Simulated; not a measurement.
# O_i (8-fold void) (0) in a 80-atom cell of Al2O3 (R-3c), part 2 of 2

Aim: the structure, spin and electronic states of O_i (8-fold void) in Al2O3 (R-3c) with charge 0. The model is a cell of 80 host atoms with 1 O put in.

Plane-wave PAW DFT, PBEsol; relaxation and single points of a defect supercell.

So far: Set-up; Geometry, PBEsol.

## (3) Single point

Level of this step: plane-wave PAW DFT, PBEsol; single point of a neutral defect supercell on the structure relaxed with PBEsol.

Defect states can disperse in a cell of this size, so the energy is taken again at a 2×2×2 shifted mesh, on the relaxed structure. This run also reports how far each state near the gap is spread, and the spin density at the nuclei.

The sampling is now a 2×2×2 shifted mesh.

File q0_M2.point/input.yaml:

```yaml
crystal:
  checkpoint: "../q0_M2.relax.run"
  host: checkpoint
basis:
  ecutwfc: 420
  xc_grid: 2
hamiltonian:
  xc: pbesol
kpoints:
  mp_grid: { grid: [2, 2, 2], shift: [0.5, 0.5, 0.5] }
magnetization:
  spin_polarized: true
  initial_magnetization: 2
  spin_locking: { lock_magnetization: hard }
scf:
  occupations: { method: fermi_dirac, width: 0.01 }
  max_iter: 80
output:
  forces: true
  eigenvalues: true
  charged_corrections:
    epsilon: [3.3, 3.3, 3.26]
    static_epsilon: [9.72, 9.72, 11.81]
    defect_position: [0.494839, 0.495925, 0.009237]
  eigenstates: { localisation: true }
  populations: true
  efg: {}
  band_densities: [{ bands: [v1, v1] }, { bands: [c1, c1] }]
  write_density: true
  write_potential: true
  volumetric_format: npy
checkpoint:
  read: "../q0_M2.relax.run"
  write: "../q0_M2.point.run"
  compress: false
  write_wavefunctions: false
  write_every: 100000
```

The run is started by

```bash
dft run input.yaml --threads 8 --pin off --max-ram 22609MiB --backend cpu --events-out ev --progress --plain --runs-dir out
```

Numbers of over 12 decimals in the logs are rounded to 6 here.

What it wrote:

```text
[...]
crystal.checkpoint: the structure is that of <dir>, a `relax` run, at its step 5: its result, under pbesol at a charge of 0 e; 81 atoms read, 0 with a starting moment; crystal.structure_sha256 for this input is
[...]
Crystal: 81 atoms, lattice volume = 684.980 Å³
Basis set: ecut = 420 eV, 13367 PW (Γ), exchange–correlation on 144×144×144 points (8 copies of the dense FFT grid, shifted against one another)
Bands: 277, of which v1, the nominal top of the filled ones, is band 195 counted from 1 (194 counted from 0)
Symmetry: 1 space group operations
[...]
k-points: 4 of 8 (time reversal used)
[...]
Stability of the state it starts from, as read at its close in the collinear treatment: not read negative (Ritz values of 1 − χ₀K, real part plus size of imaginary part, from 0.92 to 1.4, by its mixing steps under no symmetry); [...]
Starting moments: Σ|m| = 2 μB on 81 of 81 sites; this step starts from the density that it was given
[...]
iter 1 solved again at ethr=2.90e-7 eV; its pass at ethr=3.10e-3 eV (dr2=1.13e-3 eV) is discarded
[...]
SCF iter   7: F=-44383.747603 eV  HF=-44383.747603 eV  |F-HF|=1.67e-9  |Δ(HF+E_count)|=   1.63e-8  Δρ=7.10e-7 (↑5.97e-7 ↓7.10e-7)  dr2=9.49e-9  dr2_m=5.93e-10  M=2.000 μB ∫|m|=2.138 μB  ethr=2.56e-11  ⟨swp⟩=12.0  Hψ=13102  notcnv=0
SCF 1 converged in 7 iterations: F = -44383.747603 eV  dr2 = 9.49e-9
[...]
SCF converged after 7 iterations
[...]
Magnetization: 2.0000 μB (196.0000 up, 194.0000 down)
Absolute magnetization: 2.1392 μB (∫|ρ↑−ρ↓|, with the PAW one-centre terms)
[...]
Per-site moments (μB) at R_I (Å): [(-0.000331434, 0.763653), (0.000804784, 0.761677), (-1.3387902014105387e-5, 0.766632), [... 78 left out ...]
Free energy (F): -44383.747603 eV
[...]
Internal energy: -44383.747603 eV  (E = F + TS)
E sigma→0 (E₀):  -44383.747603 eV
Fermi energy:    9.219553 (↑ 11.198520, ↓ 9.219553) eV
[...]
--- Forces (eV/Å), atoms counted from 1 ---
  atom   1  Al    -0.00117925    -0.00714539     0.00232157
  atom   2  Al    -0.00519230     0.00183093    -0.00438472
  [... 7 atoms left out ...]
  atom  10  O      0.00890022     0.02696583    -0.01656300
  [... 1 atom left out ...]
  atom  12  Al    -0.00292528    -0.00464949    -0.00181777
  [... 15 atoms left out ...]
  atom  28  O      0.03023977     0.00388760     0.01535109
  [... 7 atoms left out ...]
  atom  36  O      0.02456524    -0.01988367    -0.01616777
  [... 10 atoms left out ...]
  atom  47  O     -0.02146808     0.02166369     0.01256007
  [... 11 atoms left out ...]
  atom  59  O     -0.02970643    -0.00552862    -0.01234007
  [... 3 atoms left out ...]
  atom  63  Al     0.00318876    -0.00310138     0.00563423
  [... 11 atoms left out ...]
  atom  75  O     -0.00567118    -0.02536765     0.01405442
  [... 5 atoms left out ...]
  atom  81  O     -0.00153352    -0.00227476     0.00403495
  max |Σ_I F_I| component: 9.70e-7 eV/Å
--- PAW observables at the nuclei: V_zz in 10²¹ V/m², potentials from the cell's mean, atoms counted from 1 ---
  atom   1  Al V_zz =    -0.544616   η = 0.7780   by run symmetry: allowed
            electrostatic potential = -1231.556007 V   contact ρ = 10037.016971 e/Å³   contact ρ_s (e/Å³): all electrons -0.008002, valence -0.008083
  [... 16 lines on atoms farther from the defect left out ...]
  atom  10  O  V_zz =    +2.325770   η = 0.8459   by run symmetry: allowed
[...]
atom  12  Al V_zz =    -1.096066   η = 0.0042   by run symmetry: allowed
[...]
atom  28  O  V_zz =    +2.360728   η = 0.8772   by run symmetry: allowed
[...]
atom  36  O  V_zz =    +2.345543   η = 0.8552   by run symmetry: allowed
[...]
atom  47  O  V_zz =    +2.357033   η = 0.8703   by run symmetry: allowed
[...]
atom  59  O  V_zz =    +2.349869   η = 0.8582   by run symmetry: allowed
[...]
atom  63  Al V_zz =    -1.052431   η = 0.0040   by run symmetry: allowed
[...]
atom  75  O  V_zz =    +2.339184   η = 0.8603   by run symmetry: allowed
[...]
atom  81  O  V_zz =   -14.265539   η = 0.0015   by run symmetry: allowed
[...]
--- Band table (eV; the first three rows and the last of 8) ---
[...]
[... further k-points left out ...]
--- Löwdin populations: 81 sites ---
  site symbol       q [e]    m [muB]
     0     Al      1.7357    -0.0042
     1     Al      1.7345     0.0010
  [... 7 atoms left out ...]
     9      O      6.7288     0.1321
  [... 1 atom left out ...]
    11     Al      1.7400    -0.0196
  [... 15 atoms left out ...]
    27      O      6.7304     0.1283
  [... 7 atoms left out ...]
    35      O      6.7293     0.1310
  [... 10 atoms left out ...]
    46      O      6.7299     0.1292
  [... 11 atoms left out ...]
    58      O      6.7297     0.1302
  [... 3 atoms left out ...]
    62     Al      1.7401    -0.0195
  [... 11 atoms left out ...]
    74      O      6.7295     0.1304
  [... 5 atoms left out ...]
    80      O      6.2794     1.2103
  spilling = 0.008053 (of n_electrons = 390.000000)
--- Band densities, each state counted as filled ---
  window                                       electrons  max residual (eV)  cut levels
  bands: [v1, v1]                    1.000000 + 1.000000             1.7e-4           0
  bands: [c1, c1]                    1.000000 + 1.000000             1.7e-4           0
```

The job ended after 87 s (8 threads of Arm Neoverse V2, shared host; peak memory 6.6 GiB).

In the SCF lines HF is the Harris–Foulkes energy and dr2 the Hartree energy of the density residual, in eV; the loop may stop once dr2 is under the threshold and the program's other checks hold. Hψ counts applications of the Hamiltonian.

Under PBEsol at a 2×2×2 shifted mesh the largest force component on this structure is 0.03 eV/Å.

From eigenstates.tsv, first k-point; energies on the run's zero. The participation number counts the atoms that a state is spread over, of 81; bands count from 0.

```tsv
spin	band	energy (eV)	occupation	participation	largest share on	share
down	188	7.413	1.00	44.0	O80	0.04
down	189	7.456	1.00	47.6	O49	0.03
down	190	7.457	1.00	47.6	O55	0.03
down	191	7.617	1.00	51.2	O29	0.03
down	192	7.617	1.00	51.2	O55	0.03
down	193	8.614	1.00	7.7	O81	0.29
down	194	9.788	0.00	3.1	O81	0.53
down	195	9.794	0.00	3.1	O81	0.53
down	196	14.085	0.00	79.6	O6	0.01
down	197	15.576	0.00	78.6	O60	0.02
down	198	16.593	0.00	69.1	Al21	0.02
up	190	7.438	1.00	40.2	O25	0.04
up	191	7.582	1.00	48.3	O49	0.03
up	192	7.582	1.00	48.3	O55	0.03
up	193	8.101	1.00	9.9	O81	0.23
up	194	8.317	1.00	5.9	O81	0.33
up	195	8.320	1.00	5.9	O81	0.33
up	196	14.070	0.00	79.7	O6	0.01
up	197	15.561	0.00	78.7	O60	0.02
up	198	16.584	0.00	69.3	Al21	0.02
up	199	16.679	0.00	62.4	O60	0.03
up	200	16.778	0.00	71.4	Al72	0.03
```

Under PBEsol at the first k-point of a 2×2×2 shifted mesh, the highest filled state is spin down, spread over 8 of 81 atoms, and the lowest empty one, 1.17 eV above it, is spin down, spread over 3 of 81 atoms.

Valence electrons by atom (Löwdin), nearest atoms first, with the excess over far atoms of the same element, which can also hold differences between inequivalent host sites (the log counts sites from 0):

```tsv
atom	distance from the centre (Å)	electrons	excess
O81	0.08	6.279	-0.499
Al63	1.87	1.740	0.006
Al12	1.89	1.740	0.006
O47	2.09	6.730	-0.049
O10	2.09	6.729	-0.050
O28	2.15	6.730	-0.048
O59	2.16	6.730	-0.049
O75	2.20	6.729	-0.049
```

The largest moments in the atoms' spheres: O81 1.06, O10 0.12, O36 0.12, O75 0.12, O59 0.11, O47 0.11 μB.

Isotropic hyperfine couplings from the contact spin densities (Fermi contact term with core polarisation, no dipolar part), the largest:

```tsv
atom	isotope	distance from the centre (Å)	contact spin density (e/Å³)	A (MHz)
O81	17O	0.08	0.361	-16.2
Al12	27Al	1.89	-0.175	-15.1
Al63	27Al	1.87	-0.173	-14.9
O10	17O	2.09	0.237	-10.7
O75	17O	2.20	0.234	-10.5
O36	17O	2.21	0.234	-10.5
O59	17O	2.16	0.232	-10.4
O47	17O	2.09	0.231	-10.4
O28	17O	2.15	0.229	-10.3
Al23	27Al	3.67	0.0188	1.6
```

Spin density in the ac plane at fractional y = 0.496, through the centre, with atoms of O within 0.45 Å of it.

Ten even steps from '_' (0.0 e/Å³) to '@' (1.5 e/Å³), each cell a mean:
```
____________________________::@@++________________________
______________________________::::..______________________
__________________________________________..______________
__________________________________________________________
__________________________________________________________
__________________________________________________________
__________________________________________________________
__________________________________________________________
__________________________________________________________
__________________________________________________________
__________________________________________________________
__________________________________________________________
__________________________________________________________
__________________________________________________________
__________________________________________________________
__________________________________________________________
__________________________________________________________
__________________________________________________________
__________________________________________________________
__________________________________________________________
________________..________________________________________
________________..________..______________________________
________________________::**==____________________________
__________________________++@@==..________________________
```
Columns run along a (10.3 Å), rows up along c (10.3 Å). Atoms in or near the plane, at fractional coordinates: O at (0.26, 0.14), O at (0.28, 0.63), O at (0.22, 0.37), O at (0.22, 0.88), O at (0.78, 0.12), O at (0.78, 0.62), O at (0.72, 0.37), O at (0.74, 0.86), O at (0.50, 0.00).

Electrostatic potential energy in the ac plane at fractional y = 0.496, through the centre, with atoms of O within 0.45 Å of it. With pseudopotentials it is smooth inside the atoms' cores, unlike the true potential.

Ten even steps from '0' (-31 eV) to '9' (13 eV), each cell a mean:
```
99998778865675102898888766689
99998313765556745898436755567
89999400376555789999400475556
79999841278655689999730277556
89999987789877789999986589877
89999998899998899999998999998
88899988899999888999988999999
76678843699999876789635899998
75556720059999865568500289999
86555761018999975556730059999
98655687437999997655785359999
99987788878899999877888878999
99998778865678999998788766689
99998213765556899995126755568
89999400376555799997101665556
89999841278655789999621587556
89999987789887889999987799877
89999999999999899999988999998
88899888999999888999988999998
76678523799999876789635899998
75557610179999865568500389999
86555751059987875556730059999
98655687679961257555785359999
99887788888861005877888888999
```
Columns run along a (10.3 Å; values clipped at the 3rd and 97th percentile), rows up along c (10.3 Å). Atoms in or near the plane, at fractional coordinates: O at (0.26, 0.14), O at (0.28, 0.63), O at (0.22, 0.37), O at (0.22, 0.88), O at (0.78, 0.12), O at (0.78, 0.62), O at (0.72, 0.37), O at (0.74, 0.86), O at (0.50, 0.00).

Valence density in the ac plane at fractional y = 0.496, through the centre, with atoms of O within 0.45 Å of it. It is the smooth field of the valence electrons, not physical close to the nuclei.

Ten even steps from '0' (0.0 e/Å³) to '9' (6.9 e/Å³), each cell a mean:
```
00000110000002674100000000000
00001353100000121000231000000
00000277300000000000366200000
00000035310000000000146410000
00000001100000000000001210000
00000000000000000000000000000
00000000000000000000000000000
00000123100000000000132100000
00000137620000000000267410000
00000015751000000000137720000
00000001231000000000002320000
00000000000000000000000000000
00000110000000000001100000000
00001353100000000002441000000
00000377300000000001585100000
00000035410000000000245200000
00000001100000000000011100000
00000000000000000000000000000
00000010000000000000000000000
00000243100000000000132000000
00000158510000000000267400000
00000025520001000000137620000
00000001210014420000002320000
00000000000015972000000000000
```
Columns run along a (10.3 Å), rows up along c (10.3 Å). Atoms in or near the plane, at fractional coordinates: O at (0.26, 0.14), O at (0.28, 0.63), O at (0.22, 0.37), O at (0.22, 0.88), O at (0.78, 0.12), O at (0.78, 0.62), O at (0.72, 0.37), O at (0.74, 0.86), O at (0.50, 0.00).

From the caveats of place-levels on the PBEsol run of this state at a 2×2×2 shifted mesh, each cut to its opening words:

- charge 0 (2 μB): its displacements don't fall off away from the defect: farther atoms stand 0.013 Å off the host's places

## (4) Results

| Property | Result |
| --- | --- |
| charge | 0 |
| total moment | 2.00 μB, locked in the input |
| energy over the lowest state of this charge, uncorrected | 1.77 eV |
| energy gained in the first finished relaxation of this state as set up | 3.35 eV, from the start as set up |
| largest displacement from the places given at the start | 0.17 Å |
| neighbours of O81 | Al 1.88, Al 1.88, O 2.15, O 2.15, O 2.15, O 2.15, O 2.15, O 2.15 Å |
| highest filled state at the first k-point | spin down, spread over 8 of 81 atoms |
| lowest empty state at the first k-point | 1.17 eV above it, spin down, spread over 3 of 81 atoms |
| largest moment in an atom's sphere | 1.06 μB on O81 |
| largest contact hyperfine coupling | -16.2 MHz (17O, O81) |

In words: At charge 0 the cell relaxes by 3.35 eV from its start (a figure that depends in part on that start) in its first finished relaxation; after the last one (PBEsol) atoms stand up to 0.17 Å from the places given at the start; at the first k-point the highest filled state is spread over 8 of 81 atoms and the lowest empty one lies 1.17 eV above it. place-levels (PBEsol) holds charge 0 at 0 μB (lowest) and 2 μB (1.77 eV over the lowest), and puts (+1/0) at 0.37 eV and (0/−1) at 4.07 eV (no change of the lowest state) above the valence top, with a gap of 6.03 eV. Another run of this charge, with another spin or start, lies 1.77 eV lower under PBEsol at a 2×2×2 shifted mesh, so this is not the ground state. The energy fell by 3.353 eV from the randomly displaced start; against the sites as typed, O59 ends farthest off, by 0.17 Å, once the mean shift is taken out. Keep in mind: PBEsol makes the gap too small and tends to spread out bound carriers.

[Logs are printed without paths, hosts, clocks, repeated set-up lines and the standing remarks that a program may print on its own settings, such as how far it seeks lower states.]

[Hosts, paths, dates, database ids (printed as entryN), source tags and the programs' standing remarks are cut or masked in the printed files.]

[A defect's name tells the site on which it was built; relaxed atoms can leave that site.]

[For some hosts the program warned that the k-mesh of the response run may be too coarse for force constants and the static dielectric constant; such warnings are not shown here.]
